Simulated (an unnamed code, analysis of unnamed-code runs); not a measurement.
# Reproducing a measured optical absorption band: F centre in RbCl, part 2 of 2

Aim: the optical absorption band of the F centre in RbCl, to be set beside the measurement. Set-up: PBEsol, 64-site cell, PBEsol lattice, 420 eV, k: the zone centre alone. The model is a cell of 64 host atoms with 1 Cl taken out. The excitation energy is a difference of total energies with one electron moved up within one spin channel. A local or semilocal functional is the cheapest first rung.

unnamed code; PBEsol, 64-site cell, PBEsol lattice, 420 eV, k: the zone centre alone.

So far, integral of the absolute spin density (μB): step 2 (relaxation, charge 0) 1.03.

## Step 3: Ground state

Both spins' levels are needed to pick the two between which the electron moves, so the ground state is solved with empty bands.

This step: plane-wave PAW DFT, PBEsol; single point of a defect supercell.

ground/input.yaml

```yaml
crystal:
  lattice:
    - [13.096, 0.0, 0.0]
    - [0.0, 13.096, 0.0]
    - [0.0, 0.0, 13.096]
  atoms:
    - { symbol: Rb, position: [-2.0395e-05, 0.0, 0.0] }
    - { symbol: Rb, position: [-0.000141966, 0.249858034, 0.249858034] }
[... 5 atom lines left out ...]
    - { symbol: Cl, position: [0.25, 0.250290933, 0.250290933] }
[... 3 atom lines left out ...]
    - { symbol: Rb, position: [0.25, 0.246708132, 0.5] }
[... 1 atom line left out ...]
    - { symbol: Cl, position: [0.000290933, 0.250290933, 0.5] }
[... 4 atom lines left out ...]
    - { symbol: Rb, position: [0.25, 0.5, 0.246708132] }
[... 1 atom line left out ...]
    - { symbol: Cl, position: [0.000290933, 0.5, 0.250290933] }
[... 2 atom lines left out ...]
    - { symbol: Cl, position: [0.25, 0.749709067, 0.250290933] }
    - { symbol: Rb, position: [-0.003291868, 0.5, 0.5] }
[... 1 atom line left out ...]
    - { symbol: Rb, position: [0.25, 0.5, 0.753291868] }
    - { symbol: Rb, position: [0.25, 0.753291868, 0.5] }
    - { symbol: Cl, position: [0.000290933, 0.5, 0.749709067] }
    - { symbol: Cl, position: [0.000290933, 0.749709067, 0.5] }
[... 25 atom lines left out ...]
    - { symbol: Rb, position: [0.503291868, 0.5, 0.5] }
[... 6 atom lines left out ...]
    - { symbol: Cl, position: [0.75, 0.749959634, 0.749959634] }
basis:
  ecutwfc: 420
  xc_grid: 2
hamiltonian:
  xc: pbesol
kpoints:
  mp_grid: { grid: [1, 1, 1] }
magnetization:
  spin_polarized: true
  initial_magnetization: 1
  spin_locking: { lock_magnetization: hard }
scf:
  occupations: { method: fermi_dirac, width: 0.01 }
  max_iter: 120
  n_extra_bands: 30
  lower_state_search: "off"
output:
  forces: true
  eigenvalues: true
  eigenstates: { localisation: true }
checkpoint:
  read: "../relax.run"
  write: "../ground.run"
  compress: false
  write_wavefunctions: true
  write_every: 100000
```

Run with:

```
> dft run input.yaml --threads 2 --pin off --max-ram 3768MiB --backend cpu --events-out ev --progress --plain --runs-dir out
```

Numbers of over 12 decimals in the logs are rounded to 6 here.

The log of the run:

```text
[...]
Warning: the band count 283 (scf.n_extra_bands) hosts the net moment |M| = 1.0000 μB (N_el = 505) but caps the reachable moment at 2·n_bands − N_el = 61.0000 μB, below the 316 bands that the automatic rule leaves for it — a moment growing past the seed, or [...]
[...]
Crystal: 63 atoms, lattice volume = 2246.032 Å³
Basis set: ecut = 420 eV, 43819 PW (Γ), exchange–correlation on 180×180×180 points (8 copies of the dense FFT grid, shifted against one another)
Bands: 283, of which v1, the nominal top of the filled ones, is band 253 counted from 1 (252 counted from 0)
Symmetry: 48 space group operations
[...]
k-points: 1
[...]
Starting moments: Σ|m| = 1 μB on 63 of 63 sites; this step starts from the density that it was given
[...]
--- Forces (eV/Å), atoms counted from 1 ---
  atom   1  Rb    -0.00045005    -0.00000000     0.00000000
  atom   2  Rb     0.00156014     0.00156014     0.00156014
  [... 5 atoms left out ...]
  atom   8  Cl    -0.00000000     0.00313143     0.00313143
  [... 3 atoms left out ...]
  atom  12  Rb    -0.00000000    -0.01951347    -0.00000000
  [... 1 atom left out ...]
  atom  14  Cl     0.00313143     0.00313143     0.00000000
  [... 4 atoms left out ...]
  atom  19  Rb    -0.00000000     0.00000000    -0.01951347
  [... 1 atom left out ...]
  atom  21  Cl     0.00313143     0.00000000     0.00313143
  [... 2 atoms left out ...]
  atom  24  Cl    -0.00000000    -0.00313143     0.00313143
  atom  25  Rb    -0.01951347     0.00000000     0.00000000
  [... 1 atom left out ...]
  atom  27  Rb    -0.00000000     0.00000000     0.01951347
  atom  28  Rb    -0.00000000     0.01951347     0.00000000
  [... 27 atoms left out ...]
  atom  56  Rb     0.01951347     0.00000000     0.00000000
  [... 7 atoms left out ...]
  max |Σ_I F_I| component: 1.95e-17 eV/Å
--- Band table (eV) ---
[...]
[key lines of the parts left out:]
SCF converged after 2 iterations
Magnetization: 1.0000 μB (253.0000 up, 252.0000 down)
Free energy (F): -135948.381013 eV
Fermi energy:    5.292323 (↑ 5.580707, ↓ 3.250584) eV
```

The job ended after 14 s (2 threads of AMD EPYC 9R45, shared host; peak memory 3.2 GiB; 26 s of CPU time).

Read from the output:

```yaml
free_energy: -135948.3810 eV
total_moment: 1 μB
integral_of_the_absolute_spin_density: 1.025 μB
spin_contamination: 2.63e-4
```

States next to the filling edge at the first k-point, on the run's own zero (eigenstates.tsv). The participation number counts the atoms that a state is spread over, of 63; bands count from 0.

```
spin  band  energy (eV)  occupation  participation  largest share on  share
down   246        0.895        1.00           21.5               Cl6   0.06
down   247        0.895        1.00           21.6              Cl22   0.06
down   248        0.895        1.00           23.2               Cl6   0.07
down   249        0.957        1.00           28.4              Cl38   0.05
down   250        0.957        1.00           29.4              Cl38   0.05
down   251        0.957        1.00           29.3              Cl38   0.05
down   252        5.533        0.00           22.8              Rb12   0.08
down   253        6.342        0.00           31.7              Rb12   0.06
down   254        7.027        0.00           61.8              Rb19   0.02
down   255        7.027        0.00           61.8              Rb12   0.02
down   256        7.027        0.00           61.8              Rb25   0.02
  up   247        0.894        1.00           21.6              Cl47   0.06
  up   248        0.894        1.00           21.1               Cl6   0.06
  up   249        0.956        1.00           28.7              Cl38   0.05
  up   250        0.956        1.00           29.2              Cl38   0.05
  up   251        0.956        1.00           29.4              Cl38   0.05
  up   252        5.051        1.00           10.3              Rb12   0.13
  up   253        6.110        0.00           56.2              Rb12   0.03
  up   254        6.987        0.00           24.8              Rb19   0.09
  up   255        6.987        0.00           24.9              Rb12   0.09
  up   256        6.987        0.00           24.3              Rb25   0.10
  up   257        7.003        0.00           61.4              Rb19   0.02
```

Under PBEsol at the zone centre alone, the highest filled state is spin up, spread over 10 of 63 atoms, and the lowest empty one, 0.48 eV above it, is spin down, spread over 23 of 63 atoms.

The atoms' spheres hold 0.13 of the 1 μB, none over 0.02 μB.

## Step 4: Excited state at the ground state's structure

One electron is moved to the upper level and held there by its overlap; at the ground state's structure the energy difference is the vertical absorption.

This step: plane-wave PAW DFT, PBEsol; single point of a defect supercell.

excited/input.yaml, as its differences from ground/input.yaml of step 3:

```diff
@@ -42,4 +42,9 @@
 scf:
-  occupations: { method: fermi_dirac, width: 0.01 }
-  max_iter: 120
+  occupations:
+    method: fermi_dirac
+    width: 0.01
+    excite:
+      from: { channel: up, k: 0, band: v1, track: overlap }
+      to: { channel: up, k: 0, band: [c2, c4], track: overlap }
+  max_iter: 150
   n_extra_bands: 30
@@ -48,7 +53,5 @@
   forces: true
-  eigenvalues: true
-  eigenstates: { localisation: true }
 checkpoint:
-  read: "../relax.run"
-  write: "../ground.run"
+  read: "../ground.run"
+  write: "../excited.run"
   compress: false
```

The log of the run:

```text
[...]
Crystal: 63 atoms, lattice volume = 2246.032 Å³
Basis set: ecut = 420 eV, 43819 PW (Γ), exchange–correlation on 180×180×180 points (8 copies of the dense FFT grid, shifted against one another)
Bands: 283, of which v1, the nominal top of the filled ones, is band 253 counted from 1 (252 counted from 0)
Symmetry: 48 space group operations
[...]
k-points: 1
Excitation: hole v1 ↑ at k 0, (0, 0, 0); particle c2 to c4 ↑ at k 0, (0, 0, 0); 1.000000e0 electrons a cell; the bands as a deck names them, k counted from 0 among the points solved; in brackets its point in fractional reciprocal coordinates
[...]
--- Forces (eV/Å), atoms counted from 1 ---
  atom   1  Rb    -0.00361450     0.00000000     0.00000000
  atom   2  Rb    -0.00847093    -0.00847093    -0.00847093
  [... 5 atoms left out ...]
  atom   8  Cl    -0.00000000     0.01533494     0.01533494
  [... 3 atoms left out ...]
  atom  12  Rb     0.00000000    -0.15373927     0.00000000
  [... 1 atom left out ...]
  atom  14  Cl     0.01533494     0.01533494     0.00000000
  [... 4 atoms left out ...]
  atom  19  Rb     0.00000000     0.00000000    -0.15373927
  [... 1 atom left out ...]
  atom  21  Cl     0.01533494     0.00000000     0.01533494
  [... 2 atoms left out ...]
  atom  24  Cl     0.00000000    -0.01533494     0.01533494
  atom  25  Rb    -0.15373927     0.00000000     0.00000000
  [... 1 atom left out ...]
  atom  27  Rb     0.00000000    -0.00000000     0.15373927
  atom  28  Rb     0.00000000     0.15373927     0.00000000
  [... 27 atoms left out ...]
  atom  56  Rb     0.15373927     0.00000000     0.00000000
  [... 7 atoms left out ...]
  max |Σ_I F_I| component: 1.08e-16 eV/Å
--- Band table (eV) ---
[...]
[key lines of the parts left out:]
Converged-ψ floor refinement (derivative, response, wavefunction or occupation consumer): ⟨swp⟩=1.5  Hψ=1135  notcnv=0
SCF converged after 11 iterations
Magnetization: 1.0000 μB (253.0000 up, 252.0000 down)
Free energy (F): -135946.417498 eV
Fermi energy:    3.146835 (↑ 3.581035, ↓ 3.143791) eV  (of the remaining states, beside the excitation)
```

It took 33 s on 2 threads; peak memory 3.3 GiB.

In the SCF lines HF is the Harris–Foulkes energy and dr2 the Hartree energy of the density residual, in eV; the loop may stop once dr2 is under the threshold and the program's other checks hold. Hψ counts applications of the Hamiltonian.

Read from the output:

- free energy: -135946.4175 eV
- total moment: 1 μB
- integral of the absolute spin density: 1.022 μB
- spin contamination: 7.63e-4

## Step 5: Summary of results

- difference of the two Kohn-Sham levels: 1.94 eV
- vertical absorption energy: 1.96 eV
- time of the whole chain: 1.8 min on 2 threads

**Reading.** Vertical absorption energy: computed 1.96 eV, measured 1.98 eV; 0.02 eV below the measurement. The excited 2p-like state of an F centre is diffuse and lies near the conduction band, so small cells and semilocal functionals mix it with band states. The measured peak is a vertical transition broadened by phonons.

[Logs are printed without paths, hosts, clocks, repeated set-up lines and the standing remarks that a program may print on its own settings, such as how far it seeks lower states.]

[Hosts, paths, dates, database ids (printed as entryN), source tags and the programs' standing remarks are cut or masked in the printed files.]

[For some hosts the program warned that the k-mesh of the response run may be too coarse for force constants and the static dielectric constant; such warnings are not shown here.]
